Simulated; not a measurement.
**Charge state 0 of Hf_Ga in Ga2O3 (C2/m)**

Aim: the structure, spin and electronic states of Hf_Ga in Ga2O3 (C2/m) with charge 0. The model is a cell of 120 host atoms with 1 Ga taken out and 1 Hf put in.

Program: an electronic-structure code. Level of theory: plane-wave PAW DFT, r2SCAN; relaxation and single points of a defect supercell. Results are calculated unless marked as measured.

### Step 1. The starting structure

The cell holds 120 atoms: 47 Ga, 72 O and 1 Hf. Cell: a = 12.253 Å, b = 9.117 Å, c = 11.616 Å, α = 90.0°, β = 103.8°, γ = 90.0°. It derives from Ga2O3 (space group C2/m). Nearest the centre at fractional (0.591, 0.500, 0.397): Hf48 at 0.00 Å, O78 at 1.83 Å, O90 at 1.84 Å, O50 at 1.84 Å, O56 at 1.87 Å, Ga88 at 3.04 Å, Ga8 at 3.04 Å, Ga42 at 3.28 Å.

Known beforehand: the electronic dielectric constant, (4.07, 4.18, 4.18), and the static one, principal values (10.78, 10.83, 13.86), computed on the host (DFPT, PBEsol, on the r2SCAN cell), and a cell off the functional's own equilibrium shifts the ionic part.

The cell's shortest repeat is 9.1 Å.

The run is spin-polarised, with the moment locked to 1 μB.

### Step 2. Relaxing the atoms, r2SCAN

Each atom starts 0.05 Å or so off its site in a random direction: a symmetric start keeps its symmetry, and would miss off-centre moves and Jahn–Teller distortions. Forces are taken at one point at (¼, ¼, ¼). The electron count is odd, so at least one spin is unpaired; this run locks the moment at 1 μB.

Input file q0_M1.relax/input.yaml:

```yaml
crystal:
  lattice:
    - [12.25319083, 0.0, -0.00523009]
    - [0.0, 3.03896096, 0.0]
    - [-1.38346229, 0.0, 5.64095242]
  atoms:
    - { symbol: Ga, position: [0.34129147, 0.0, 0.68554557] }
    - { symbol: Ga, position: [0.84129147, 0.5, 0.68554557] }
    - { symbol: Ga, position: [0.15870853, 0.5, 0.31445443] }
    - { symbol: Ga, position: [0.65870853, 0.0, 0.31445443] }
    - { symbol: Ga, position: [0.4094761, 0.5, 0.2051927] }
    - { symbol: Ga, position: [0.9094761, 0.0, 0.2051927] }
    - { symbol: Ga, position: [0.0905239, 0.0, 0.7948073] }
    - { symbol: Ga, position: [0.5905239, 0.5, 0.7948073] }
    - { symbol: O, position: [0.003746, 0.5, 0.74380369] }
    - { symbol: O, position: [0.503746, 0.0, 0.74380369] }
    - { symbol: O, position: [0.496254, 0.0, 0.25619631] }
    - { symbol: O, position: [0.996254, 0.5, 0.25619631] }
    - { symbol: O, position: [0.32666853, 0.5, 0.43647625] }
    - { symbol: O, position: [0.82666853, 0.0, 0.43647625] }
    - { symbol: O, position: [0.17333147, 0.0, 0.56352375] }
    - { symbol: O, position: [0.67333147, 0.5, 0.56352375] }
    - { symbol: O, position: [0.16419004, 0.0, 0.10911846] }
    - { symbol: O, position: [0.66419004, 0.5, 0.10911846] }
    - { symbol: O, position: [0.33580996, 0.5, 0.89088154] }
    - { symbol: O, position: [0.83580996, 0.0, 0.89088154] }
  supercell: [1, 3, 2]
  defects: [{ substitution: { at: 47, symbol: Hf } }]
basis:
  ecutwfc: 500
  xc_grid: 2
hamiltonian:
  xc: r2scan
  pseudopotentials: { kind: paw, paw: { folder: soft_1 } }
kpoints:
  mp_grid: { grid: [1, 1, 1], shift: [0.25, 0.25, 0.25] }
magnetization:
  spin_polarized: true
  initial_magnetization: 1
  spin_locking: { lock_magnetization: hard }
scf:
  occupations: { method: fixed }
  max_iter: 100
output:
  forces: true
  charged_corrections:
    epsilon: [4.07, 4.18, 4.18]
    static_epsilon: [[11.02, 0.0, -0.83], [0.0, 10.83, 0.0], [-0.83, 0.0, 13.62]]
relax:
  f_tol: 0.02
  max_steps: 80
  random_displacement: { amplitude: 0.05, seed: 1085 }
checkpoint:
  write: "../q0_M1.relax.run"
  compress: false
  write_wavefunctions: true
  write_every: 100000
```

Launch:

```bash
$ dft run input.yaml --threads 32 --pin off --max-ram 56524MiB --backend cuda --events-out ev --progress --plain --runs-dir out --max-vram 78GiB
```

The log of the run:

```text
Warning: This run holds its total moment fixed (magnetization.spin_locking.lock_magnetization: hard) and mixes its density by anderson or broyden (scf.mixing.algorithm, typed or taken by auto). Slabs  [...]
Engine: dft, aarch64-unknown-linux-gnu
[...]
Pseudopotential: Ga, paw, valence charge 13, recommended cutoff 500 eV (meta_gga), soft_1/Ga.paw
Pseudopotential: O, paw, valence charge 6, recommended cutoff 500 eV (meta_gga), soft_1/O.paw
Pseudopotential: Hf, paw, valence charge 26, recommended cutoff 500 eV (meta_gga), soft_1/Hf.paw
Functional definition: r2SCAN
[...]
Crystal: 120 atoms, lattice volume = 1260.180 Å³
Basis set: ecut = 500 eV, 32007 PW (Γ), exchange–correlation on 180×144×180 points (8 copies of the dense FFT grid, shifted against one another)
[...]
Functional: x = r2scan, c = r2scan; τ floored in thin density (d = 2e-4 eV/Å³)
SCF iter   1: F=—  HF=-234909.364691 eV  |F-HF|=—  |Δ(HF+E_count)|=         —  Δρ=6.66e-2 (↑6.66e-2 ↓6.63e-2)  dr2=1.42e2  dr2_τ=2.35e0  dr2_m=2.87e-1  M=1.000 μB ∫|m|=1.096 μB  β_m=1.20  ethr=3.10e-3 [...]
[...]
spin=Collinear: Resta preconditioning applied to the charge; magnetization (m = ρ↑ − ρ↓) channel mixes plain (no charge-response kernel on spin).
SCF iter   2: F=—  HF=-234887.478676 eV  |F-HF|=—  |Δ(HF+E_count)|=    2.19e1  Δρ=4.45e-2 (↑4.44e-2 ↓4.45e-2)  dr2=6.07e1  dr2_τ=2.06e-1  dr2_m=1.31e-2  M=1.000 μB ∫|m|=1.145 μB  β_m=1.20  ethr=3.10e- [...]
[...]
SCF 1 converged in 13 iterations: F = -234876.322298 eV  dr2 = 2.80e-6
[...]
SCF 2 converged in 8 iterations: F = -234878.704041 eV  dr2 = 3.07e-5
[...]
SCF 5 converged in 12 iterations: F = -234879.554118 eV  dr2 = 2.37e-8
[...]
SCF 8 converged in 2 iterations: F = -234879.564293 eV  dr2 = 2.49e-9
[...]
```

Elapsed: 21 s, on 1 × NVIDIA GB200 with 32 threads of Arm Neoverse V2, shared host; peak memory 4.1 GiB.

Step by step:

```tsv
step	energy less that of the first step (eV)	largest force component (eV/Å)
1	0.0000	2.9727
2	-2.3817	1.4478
3	-3.1284	0.4189
4	-3.0187	0.7611
5	-3.2318	0.0890
6	-3.2414	0.0640
7	-3.2420	0.0106
```

Relaxation step 4 was tried and not accepted.

The atoms that moved most (Å, from the sites as typed, ahead of the random displacement, the mean shift of all atoms taken out):

```tsv
atom	dx	dy	dz	length
O78	0.042	0.000	0.109	0.116
O56	0.071	0.001	-0.091	0.115
Ga64	-0.006	-0.028	0.092	0.096
Ga104	-0.006	0.028	0.091	0.096
O50	-0.019	-0.078	0.003	0.081
O59	0.080	0.001	-0.006	0.081
O90	-0.015	0.076	0.003	0.078
O60	-0.069	0.028	-0.018	0.077
```

The largest force component ends at 0.0106 eV/Å, within the tolerance of 0.02 eV/Å. The energy fell by 3.24 eV, counted from the randomly displaced start.

Neighbours of Hf48 at the end:

```tsv
atom	distance (Å)
O78	1.928
O50	1.932
O90	1.933
O56	1.963
Ga8	3.099
Ga88	3.104
O60	3.183
O100	3.186
```

### Step 3. Single point on the relaxed structure

Defect states can disperse in a cell of this size, so the energy is taken again at a 2×2×2 shifted mesh, on the relaxed structure. This run also reports how far each state near the gap is spread, and the spin density at the nuclei.

The sampling is now a 2×2×2 shifted mesh.

Input file q0_M1.point/input.yaml:

```yaml
crystal:
  checkpoint: "../q0_M1.relax.run"
  host: checkpoint
basis:
  ecutwfc: 500
  xc_grid: 2
hamiltonian:
  xc: r2scan
  pseudopotentials: { kind: paw, paw: { folder: soft_1 } }
kpoints:
  mp_grid: { grid: [2, 2, 2], shift: [0.5, 0.5, 0.5] }
magnetization:
  spin_polarized: true
  initial_magnetization: 1
  spin_locking: { lock_magnetization: hard }
scf:
  occupations: { method: fermi_dirac, width: 0.01 }
  max_iter: 100
output:
  forces: true
  eigenvalues: true
  charged_corrections:
    epsilon: [4.07, 4.18, 4.18]
    static_epsilon: [[11.02, 0.0, -0.83], [0.0, 10.83, 0.0], [-0.83, 0.0, 13.62]]
    defect_position: [0.590524, 0.5, 0.397404]
  eigenstates: { localisation: true }
  populations: true
  efg: {}
checkpoint:
  read: "../q0_M1.relax.run"
  write: "../q0_M1.point.run"
  compress: false
  write_wavefunctions: false
  write_every: 100000
```

The log of the run:

```text
[...]
crystal.checkpoint: the structure is that of <dir>, a `relax` run, at its step 7: its result, under r2scan at a charge of 0 e; 120 atoms read, 0 with a starting moment; crystal.structure_sha256 for th [...]
Hf: output.efg is read without spin–orbit coupling, which moves field gradients at and beside such atoms by some per cent and up to a factor of two; PAW files take it under magnetization.noncollinear  [...]
[...]
Crystal: 120 atoms, lattice volume = 1260.180 Å³
Basis set: ecut = 500 eV, 32007 PW (Γ), exchange–correlation on 180×144×180 points (8 copies of the dense FFT grid, shifted against one another)
Bands: 655, of which v1, the nominal top of the filled ones, is band 535 counted from 1 (534 counted from 0)
[...]
k-points: 4 of 8 (time reversal used)
[...]
SCF 1 converged in 7 iterations: F = -234879.635036 eV  dr2 = 1.78e-8
[...]
SCF converged after 7 iterations
[...]
--- Löwdin populations: 120 sites ---
[...]
spilling = 0.002675 (of n_electrons = 1069.000000)
[...]
```

Run time: 17 s. Hardware: 1 × NVIDIA GB200 with 32 threads; peak memory 5.3 GiB.

Under r2SCAN at a 2×2×2 shifted mesh the largest force component on this structure is 0.04 eV/Å.

States next to the filling edge at the first k-point, on the run's own zero (eigenstates.tsv). The participation number counts the atoms that a state is spread over, of 120; bands count from 0.

```tsv
spin	band	energy (eV)	occupation	participation	largest share on	share
down	528	7.696	1.00	15.6	O52	0.11
down	529	7.715	1.00	42.6	O79	0.05
down	530	7.731	1.00	15.9	O31	0.13
down	531	7.768	1.00	25.8	O69	0.09
down	532	7.787	1.00	22.7	O12	0.09
down	533	7.827	1.00	48.0	O37	0.04
down	534	11.802	0.00	117.0	Ga8	0.01
down	535	12.605	0.00	116.5	Ga88	0.01
down	536	12.763	0.00	117.4	Ga8	0.01
down	537	13.430	0.00	82.6	Hf48	0.06
down	538	13.530	0.00	4.3	Hf48	0.47
up	529	7.705	1.00	42.6	O79	0.05
up	530	7.721	1.00	15.9	O31	0.13
up	531	7.758	1.00	25.7	O69	0.09
up	532	7.776	1.00	22.8	O12	0.09
up	533	7.816	1.00	47.8	O37	0.04
up	534	11.767	1.00	116.9	Ga8	0.01
up	535	12.571	0.00	116.2	Ga88	0.01
up	536	12.730	0.00	117.3	Ga8	0.01
up	537	13.396	0.00	94.7	Hf48	0.05
up	538	13.513	0.00	4.1	Hf48	0.48
up	539	13.700	0.00	89.7	Ga8	0.03
```

The atoms' spheres hold 0.48 of the 1 μB, none over 0.01 μB.

Contact couplings A = (2/3) μ0 ge μB gN μN ρs / (2S h), for each element's most abundant magnetic isotope:

```tsv
atom	isotope	distance from the centre (Å)	contact spin density (e/Å³)	A (MHz)
Ga1	69Ga	5.45	1.25	198.5
Ga8	69Ga	3.11	1.18	188.5
Ga88	69Ga	3.10	1.17	187.3
Ga24	69Ga	5.42	1.17	187.2
Ga4	69Ga	5.51	1.17	185.8
Ga2	69Ga	4.47	1.13	180.8
Ga82	69Ga	4.46	1.13	180.5
Ga44	69Ga	3.52	1.10	175.9
Ga84	69Ga	3.52	1.10	175.7
Ga65	69Ga	3.65	1.09	173.4
```

From the caveats of place-levels on the r2SCAN run of this state at a 2×2×2 shifted mesh, each cut to its opening words:

- charge 0 (1 μB): a band-filling correction moves a carrier to the host's band edge, which changes its energy by -0.644 eV
- charge 0 (1 μB): its moments are held at its close (magnetization.spin_locking), by a field of 0.065 eV a Bohr magneton, and its energy and levels are of the state that this [...]
- charge 0 (1 μB): flagged: stability check not made

### Step 4. What came out

| Quantity | Value |
| --- | --- |
| charge | 0 |
| total moment | 1.00 μB, locked in the input |
| energy gained in the first finished relaxation of this state as set up | 3.24 eV, from the randomly displaced start |
| largest displacement from the ideal sites | 0.12 Å |
| neighbours of Hf48 | O 1.93, O 1.93, O 1.93, O 1.96, Ga 3.10, Ga 3.10 Å |
| move of Hf48 off its site | 0.04 Å |
| states at the filling edge | highest filled above lowest empty |

**Reading.** At charge 0 the cell relaxes by 3.24 eV from its start (a figure that depends in part on that start) in its first finished relaxation; after the last one (r2SCAN) atoms stand up to 0.12 Å from the ideal sites. place-levels (r2SCAN) holds charge 0 at 1 μB, and puts (+1/0) at 3.05 eV (with band filling) (no change of the lowest state) and (0/−1) at 3.04 eV (with band filling) (no change of the lowest state) above the valence top, with a gap of 3.04 eV. The energy fell by 3.242 eV from the randomly displaced start; against the sites as typed, O78 ends farthest off, by 0.12 Å, once the mean shift is taken out. Under r2SCAN at a 2×2×2 shifted mesh, the highest filled level lies above the lowest empty one, over k-points or spin channels, under a smearing of 0.01 eV. Under r2SCAN at a 2×2×2 shifted mesh, the place-levels run that reads this state adds a band-filling term of -0.64 eV, which it does where it finds carriers beyond a band edge of the host. Under r2SCAN the spin or a carrier reads as spread out; as far as it is, those hyperfine couplings shrink as the cell grows and aren't those of a centre alone. What this leaves open: r2SCAN makes the gap too small and tends to spread out bound carriers; spin–orbit coupling, which can matter with heavy atoms, is left out.

[Logs are printed without paths, hosts, clocks, repeated set-up lines and the standing remarks that a program may print on its own settings, such as how far it seeks lower states.]

[Hosts, paths, dates, database ids (printed as entryN), source tags and the programs' standing remarks are cut or masked in the printed files.]

[A defect's name tells the site on which it was built; relaxed atoms can leave that site.]

[For some hosts the program warned that the k-mesh of the response run may be too coarse for force constants and the static dielectric constant; such warnings are not shown here.]
